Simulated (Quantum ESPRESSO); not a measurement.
# AlN (P6_3mc): potentials for phonons

Wanted: the same phonon run on AlN (P6_3mc) at several levels.

Method: DFT LDA, scalar-relativistic, plane waves, PseudoDojo norm-conserving pseudopotentials, in Quantum ESPRESSO 7.5.

The experiments to compare with:

“Electronic structure and chemical bonding anisotropy investigation of wurtzite AlN” (2011, arxiv:1112.6088) quotes from earlier work for AlN, wurtzite (literature value): lattice constant a (a lattice parameter, reported experimental value) 3.111 Å [Literature experimental value cited in the paper's theory part].

For AlN, wurtzite (20 um thick crystal grown on sapphire by vapor phase epitaxy, 300 K), “Bond-bending modes and stability of tetrahedral semiconductors under high pressure: a puzzle of AlN” (2003, arxiv:cond-mat/0301045) gives, by Raman, backscattering, 514.5 nm: Raman mode (E2(low), bond-bending E2^1) 249 cm⁻¹; Raman mode (A1(TO)) 610 cm⁻¹; Raman mode (E2(high), E2^2) 657 cm⁻¹; Raman mode (E1(TO)) 669 cm⁻¹.

The database entry behind the starting cell differs from later determinations by our own check (inner coordinate u about 0.002 short), so it need not match the best structure at ambient conditions.

### 1. Set-up

The structure is hexagonal, space group P6_3mc (No. 186). Conventional cell: a = 3.113 Å, b = 3.113 Å, c = 4.981 Å, α = 90.00°, β = 90.00°, γ = 120.00°. Nearest to Al lie 4 N at 1.89 Å. N has 4 Al at 1.89 Å nearest. Farther neighbours and most contacts between anions are not listed.

Coordinates:

```cif
data_structure
_symmetry_space_group_name_H-M 'P 1'
_symmetry_Int_Tables_number 1
_cell_length_a 3.1130
_cell_length_b 3.1130
_cell_length_c 4.9810
_cell_angle_alpha 90.000
_cell_angle_beta 90.000
_cell_angle_gamma 120.000
_cell_volume 41.80
loop_
_atom_site_label
_atom_site_type_symbol
_atom_site_fract_x
_atom_site_fract_y
_atom_site_fract_z
_atom_site_occupancy
Al1 Al 0.33333 0.66667 0.00000 1
Al2 Al 0.66667 0.33333 0.50000 1
N3 N 0.33333 0.66667 0.38000 1
N4 N 0.66667 0.33333 0.88000 1
```

### 2. A probe with smearing

A cheap run with smearing and empty bands tells whether the crystal has a gap, which decides between fixed occupations and smearing later on.

Contents of probe.in:

```
 &control
    calculation='scf',
    prefix='x',
    outdir='./tmp',
    pseudo_dir='./pseudo',
    tprnfor=.true.,
    tstress=.true.,
    verbosity='high',
 /
 &system
    ibrav=4,
    celldm(1)=5.88271743,
    celldm(3)=1.60006425,
    nat=4,
    ntyp=2,
    ecutwfc=84.0,
    occupations='smearing',
    smearing='gaussian',
    degauss=0.01,
 /
 &electrons
    conv_thr=1.0d-07,
    mixing_beta=0.7,
    electron_maxstep=100,
 /
ATOMIC_SPECIES
 Al     26.9815  Al.upf
 N      14.0070  N.upf
ATOMIC_POSITIONS crystal
 Al     0.333333330   0.666666670   0.000000000
 Al     0.666666670   0.333333330   0.500000000
 N      0.333333330   0.666666670   0.380000000
 N      0.666666670   0.333333330   0.880000000
K_POINTS automatic
 6 6 4 0 0 0
```

Command:

```console
$ OMP_NUM_THREADS=1 mpirun -n 8 pw.x -nk 8 -in probe.in > probe.out
```

The program printed:

```text
[banners, grids, parts of the stress and lines that vanish by symmetry left out]
Program PWSCF v.7.5
     bravais-lattice index     =            4
     lattice parameter (alat)  =       5.8827  a.u.
[...]
kinetic-energy cutoff     =      84.0000  Ry
     charge density cutoff     =     336.0000  Ry
     scf convergence threshold =      1.0E-07
[...]
Exchange-correlation= SLA  PW   NOGX NOGC
                           (   1   4   0   0   0   0   0)
[...]
12 Sym. Ops. (no inversion) found ( 6 have fractional translation)
[...]
(     0          1          0      )
                  (     0          0          1      )
[...]
(  0.0000000  1.0000000  0.0000000 )
                  (  0.0000000  0.0000000  1.0000000 )
[...]
(     0         -1          0      )       (  0.0000000 )
[...]
(     0          0          1      )
[...]
( -0.8660254 -0.5000000  0.0000000 )
                  (  0.0000000  0.0000000  1.0000000 )
[...]
number of k points=    21  Gaussian smearing, width (Ry)=  0.0100
[...]
End of self-consistent calculation
[...]
the Fermi energy is     8.3861 ev
!    total energy              =     -51.37324490 Ry
[...]
convergence has been achieved in   9 iterations
[...]
atom    1 type  1   force =     0.00000000   -0.00000000   -0.00448504
     atom    2 type  1   force =    -0.00000000    0.00000000   -0.00448504
     atom    3 type  2   force =    -0.00000000   -0.00000000    0.00448504
     atom    4 type  2   force =    -0.00000000   -0.00000000    0.00448504
[...]
Total force =     0.008970     Total SCF correction =     0.000010
[...]
total   stress  (Ry/bohr**3)                   (kbar)     P=      -58.78
[...]
XML data file, charge density, pseudopotentials, collected wavefunctions

   JOB DONE.
```

The job ended after 3.2 s (8 MPI ranks of Arm Neoverse V1, shared host).

Read from the output:

```
volume per atom   : 10.45 Å³
pressure          : -5.879 GPa
gap on the k-mesh : 4.256 eV
```

A gap of 4.3 eV opens on this mesh, so the crystal is taken as an insulator; the start stands at -5.9 GPa.

### 3. Relaxation

The relaxation runs at a cutoff a fifth above that of the response, since stress converges more slowly with the basis than frequencies do. Forces and stress are brought to rest with tight thresholds.

Contents of relax.in:

```
 &control
    calculation='vc-relax',
    prefix='x',
    outdir='./tmp',
    pseudo_dir='./pseudo',
    tprnfor=.true.,
    tstress=.true.,
    forc_conv_thr=2.0d-05,
    etot_conv_thr=1.0d-07,
    nstep=40,
 /
 &system
    ibrav=4,
    celldm(1)=5.88271743,
    celldm(3)=1.60006425,
    nat=4,
    ntyp=2,
    ecutwfc=101,
    occupations='fixed',
    nbnd=10,
 /
 &electrons
    conv_thr=1.0d-11,
    mixing_beta=0.7,
    electron_maxstep=100,
 /
 &ions
 /
 &cell
    press_conv_thr=0.2,
 /
ATOMIC_SPECIES
 Al     26.9815  Al.upf
 N      14.0070  N.upf
ATOMIC_POSITIONS crystal
 Al     0.333333330   0.666666670   0.000000000
 Al     0.666666670   0.333333330   0.500000000
 N      0.333333330   0.666666670   0.380000000
 N      0.666666670   0.333333330   0.880000000
K_POINTS automatic
 9 9 4 0 0 0
```

Command:

```console
$ OMP_NUM_THREADS=1 mpirun -n 8 pw.x -nk 8 -in relax.in > relax.out
```

The program printed:

```text
[banners, grids, parts of the stress and lines that vanish by symmetry left out]
[banner, memory and clock lines left out]
Program PWSCF v.7.5

[...]
kinetic-energy cutoff     =     101.0000  Ry
     charge density cutoff     =     404.0000  Ry
     scf convergence threshold =      1.0E-11
[...]
energy convergence thresh.=      1.0E-07
     force convergence thresh. =      2.0E-05
     press convergence thresh. =      2.0E-01
     Exchange-correlation= SLA  PW   NOGX NOGC
                           (   1   4   0   0   0   0   0)
[...]
12 Sym. Ops. (no inversion) found ( 6 have fractional translation)
[...]
number of k points=    36
[...]
End of self-consistent calculation
[...]
highest occupied, lowest unoccupied level (ev):     6.7929   11.0487
!    total energy              =     -51.37341889 Ry
[...]
convergence has been achieved in  18 iterations
[...]
atom    1 type  1   force =     0.00000000    0.00000000   -0.00443933
     atom    2 type  1   force =     0.00000000    0.00000000   -0.00443933
     atom    3 type  2   force =    -0.00000000    0.00000000    0.00443933
     atom    4 type  2   force =    -0.00000000   -0.00000000    0.00443933
     Total force =     0.008879     Total SCF correction =     0.000000
[...]
total   stress  (Ry/bohr**3)                   (kbar)     P=      -58.59
[...]
number of bfgs steps    =   0
[...]
CELL_PARAMETERS (alat=  5.88271743)
[...]
ATOMIC_POSITIONS (crystal)
Al               0.3333333300        0.6666666700       -0.0004716307
Al               0.6666666700        0.3333333300        0.4995283693
N                0.3333333300        0.6666666700        0.3804716307
N                0.6666666700        0.3333333300        0.8804716307
[...]
New effective cutoffs (rho, wfc):  412.17  103.25
[...]
End of self-consistent calculation
[...]
highest occupied, lowest unoccupied level (ev):     7.1163   11.6348
!    total energy              =     -51.37516705 Ry
[...]
convergence has been achieved in  10 iterations
[...]
atom    1 type  1   force =     0.00000000   -0.00000000   -0.00129112
     atom    2 type  1   force =     0.00000000   -0.00000000   -0.00129112
     atom    3 type  2   force =    -0.00000000   -0.00000000    0.00129112
     atom    4 type  2   force =    -0.00000000    0.00000000    0.00129112
     Total force =     0.002582     Total SCF correction =     0.000000
[...]
total   stress  (Ry/bohr**3)                   (kbar)     P=        1.26
[...]
number of bfgs steps    =   1
[...]
CELL_PARAMETERS (alat=  5.88271743)
[...]
ATOMIC_POSITIONS (crystal)
[...]
New effective cutoffs (rho, wfc):  411.96  103.17
[...]
End of self-consistent calculation
[...]
highest occupied, lowest unoccupied level (ev):     7.1171   11.6250
!    total energy              =     -51.37517622 Ry
[...]
convergence has been achieved in   6 iterations
[...]
atom    1 type  1   force =     0.00000000    0.00000000   -0.00091113
     atom    2 type  1   force =    -0.00000000    0.00000000   -0.00091113
     atom    3 type  2   force =    -0.00000000   -0.00000000    0.00091113
     atom    4 type  2   force =     0.00000000    0.00000000    0.00091113
     Total force =     0.001822     Total SCF correction =     0.000000
[...]
total   stress  (Ry/bohr**3)                   (kbar)     P=        0.01
[...]
number of bfgs steps    =   2
[...]
CELL_PARAMETERS (alat=  5.88271743)
[...]
ATOMIC_POSITIONS (crystal)
[...]
New effective cutoffs (rho, wfc):  411.85  103.10
[...]
End of self-consistent calculation
[...]
highest occupied, lowest unoccupied level (ev):     7.1255   11.6250
!    total energy              =     -51.37518356 Ry
[...]
convergence has been achieved in   6 iterations
[...]
atom    1 type  1   force =    -0.00000000    0.00000000   -0.00045964
     atom    2 type  1   force =     0.00000000   -0.00000000   -0.00045964
[...]
Total force =     0.000919     Total SCF correction =     0.000001
[...]
total   stress  (Ry/bohr**3)                   (kbar)     P=       -0.25
[...]
number of bfgs steps    =   3
[...]
CELL_PARAMETERS (alat=  5.88271743)
[...]
ATOMIC_POSITIONS (crystal)
[...]
New effective cutoffs (rho, wfc):  411.82  103.04
[...]
End of self-consistent calculation
[...]
highest occupied, lowest unoccupied level (ev):     7.1370   11.6293
!    total energy              =     -51.37518644 Ry
[...]
convergence has been achieved in   6 iterations
[...]
Total force =     0.000003     Total SCF correction =     0.000001
[...]
total   stress  (Ry/bohr**3)                   (kbar)     P=       -0.10
[...]
number of bfgs steps    =   4
[...]
small trust_radius: resetting bfgs history
[...]
CELL_PARAMETERS (alat=  5.88271743)
[...]
ATOMIC_POSITIONS (crystal)
[...]
New effective cutoffs (rho, wfc):  411.84  103.04
[...]
End of self-consistent calculation
[...]
highest occupied, lowest unoccupied level (ev):     7.1376   11.6303
!    total energy              =     -51.37518644 Ry
[...]
convergence has been achieved in   6 iterations
[...]
atom    1 type  1   force =    -0.00000000   -0.00000000   -0.00000580
     atom    2 type  1   force =    -0.00000000   -0.00000000   -0.00000580
     atom    3 type  2   force =    -0.00000000   -0.00000000    0.00000580
     atom    4 type  2   force =     0.00000000   -0.00000000    0.00000580
     Total force =     0.000012     Total SCF correction =     0.000000
[...]
total   stress  (Ry/bohr**3)                   (kbar)     P=        0.01
[...]
bfgs converged in   6 scf cycles and   5 bfgs steps
[...]
End of BFGS Geometry Optimization
     Final enthalpy           =     -51.3751864437 Ry
     File ./tmp/x.bfgs deleted, as requested
[...]
CELL_PARAMETERS (alat=  5.88271743)
[...]
ATOMIC_POSITIONS (crystal)
[...]
N                0.3333333300        0.6666666700        0.3809760683
N                0.6666666700        0.3333333300        0.8809760683
[...]
Final scf calculation at the relaxed structure.
[...]
kinetic-energy cutoff     =     101.0000  Ry
     charge density cutoff     =     404.0000  Ry
     scf convergence threshold =      1.0E-13
[...]
press convergence thresh. =      2.0E-01
     Exchange-correlation= SLA  PW   NOGX NOGC
                           (   1   4   0   0   0   0   0)
[...]
12 Sym. Ops. (no inversion) found ( 6 have fractional translation)
[...]
number of k points=    36
[...]
End of self-consistent calculation
[...]
highest occupied, lowest unoccupied level (ev):     7.1376   11.6303
!    total energy              =     -51.37517282 Ry
[...]
convergence has been achieved in  16 iterations
[...]
atom    1 type  1   force =    -0.00000000   -0.00000000   -0.00000591
     atom    2 type  1   force =    -0.00000000   -0.00000000   -0.00000591
     atom    3 type  2   force =     0.00000000    0.00000000    0.00000591
     atom    4 type  2   force =     0.00000000    0.00000000    0.00000591
     Total force =     0.000012     Total SCF correction =     0.000000
[...]
total   stress  (Ry/bohr**3)                   (kbar)     P=        0.02
[...]
XML data file, charge density, pseudopotentials, collected wavefunctions
```

Wall time 33 s (8 MPI ranks).

Relaxation path:

```csv
step,energy less that of the first step (eV),largest force (eV/Å),pressure (GPa),volume (Å³)
1,0.0000,0.1141,-5.86,41.80
2,-0.0238,0.0332,0.13,40.57
3,-0.0239,0.0234,0.00,40.59
4,-0.0240,0.0118,-0.03,40.59
5,-0.0240,0.0000,-0.01,40.58
6,-0.0240,0.0001,0.00,40.58
7,-0.0239,0.0002,0.00,40.58
```

```csv
"conventional cell, symmetrised",before,after,change
a (Å),3.113,3.082,-1.0 %
b (Å),3.113,3.082,-1.0 %
c (Å),4.981,4.933,-1.0 %
volume (Å³/atom),10.45,10.15,-2.9 %
```

Final coordinates:

```xyz
4
Lattice="3.0820 0.0000 0.0000 -1.5410 2.6691 0.0000 0.0000 0.0000 4.9333" Properties=species:S:1:pos:R:3 pbc="T T T"
Al    0.0000    1.7794   -0.0048
Al    1.5410    0.8897    2.4618
N     0.0000    1.7794    1.8795
N     1.5410    0.8897    4.3461
```

The last row of the table of steps is pw.x's closing run on a basis chosen anew for the final cell, so its energy can jump.

This step gave:

- volume per atom: 10.15 Å³
- pressure: 0.002333 GPa
- gap on the k-mesh: 4.493 eV

The volume changes by -2.9 % from the cell with which this run began.

### 4. Self-consistent run for the response

The response is built on this ground state, so it is converged far tighter than an energy would need. With a gap, occupations are fixed, which also allows the response to an electric field.

Contents of scf.in:

```
 &control
    calculation='scf',
    prefix='x',
    outdir='./tmp',
    pseudo_dir='./pseudo',
    tprnfor=.true.,
    tstress=.true.,
 /
 &system
    ibrav=4,
    celldm(1)=5.82420106,
    celldm(3)=1.60065709,
    nat=4,
    ntyp=2,
    ecutwfc=84.0,
    occupations='fixed',
    nbnd=10,
 /
 &electrons
    conv_thr=1.0d-12,
    mixing_beta=0.7,
    electron_maxstep=100,
 /
ATOMIC_SPECIES
 Al     26.9815  Al.upf
 N      14.0070  N.upf
ATOMIC_POSITIONS crystal
 Al     0.333333333   0.666666667  -0.000976068
 Al     0.666666667   0.333333333   0.499023932
 N      0.333333333   0.666666667   0.380976068
 N      0.666666667   0.333333333   0.880976068
K_POINTS automatic
 9 9 4 0 0 0
```

Command:

```console
$ OMP_NUM_THREADS=1 mpirun -n 8 pw.x -nk 8 -in scf.in > scf.out
```

The program printed:

```text
[banners, grids, parts of the stress and lines that vanish by symmetry left out]
[banner, memory and clock lines left out]
Program PWSCF v.7.5

[...]
kinetic-energy cutoff     =      84.0000  Ry
     charge density cutoff     =     336.0000  Ry
     scf convergence threshold =      1.0E-12
[...]
Exchange-correlation= SLA  PW   NOGX NOGC
                           (   1   4   0   0   0   0   0)
[...]
12 Sym. Ops. (no inversion) found ( 6 have fractional translation)
[...]
number of k points=    36
[...]
End of self-consistent calculation
[...]
highest occupied, lowest unoccupied level (ev):     7.1377   11.6303
!    total energy              =     -51.37509974 Ry
[...]
convergence has been achieved in  18 iterations
[...]
atom    1 type  1   force =     0.00000000    0.00000000   -0.00000660
     atom    2 type  1   force =    -0.00000000   -0.00000000   -0.00000660
     atom    3 type  2   force =    -0.00000000    0.00000000    0.00000660
     atom    4 type  2   force =     0.00000000   -0.00000000    0.00000660
     Total force =     0.000013     Total SCF correction =     0.000000
[...]
total   stress  (Ry/bohr**3)                   (kbar)     P=        0.13
[...]
XML data file, charge density, pseudopotentials, collected wavefunctions
```

It took 7.1 s on 8 MPI ranks; 56 s of CPU time.

Numbers from this step:

```
pressure : 0.01333 GPa
```

The cell stands at 0.013 GPa, close enough for phonons.

(Continued in part 2 of 3.)

[Host names and launcher messages were left out of these logs when they were recorded.]

[Logs are printed without paths, hosts, clocks, repeated set-up lines and the standing remarks that a program may print on its own settings, such as how far it seeks lower states.]

[Hosts, paths, dates, database ids (printed as entryN), source tags and the programs' standing remarks are cut or masked in the printed files.]
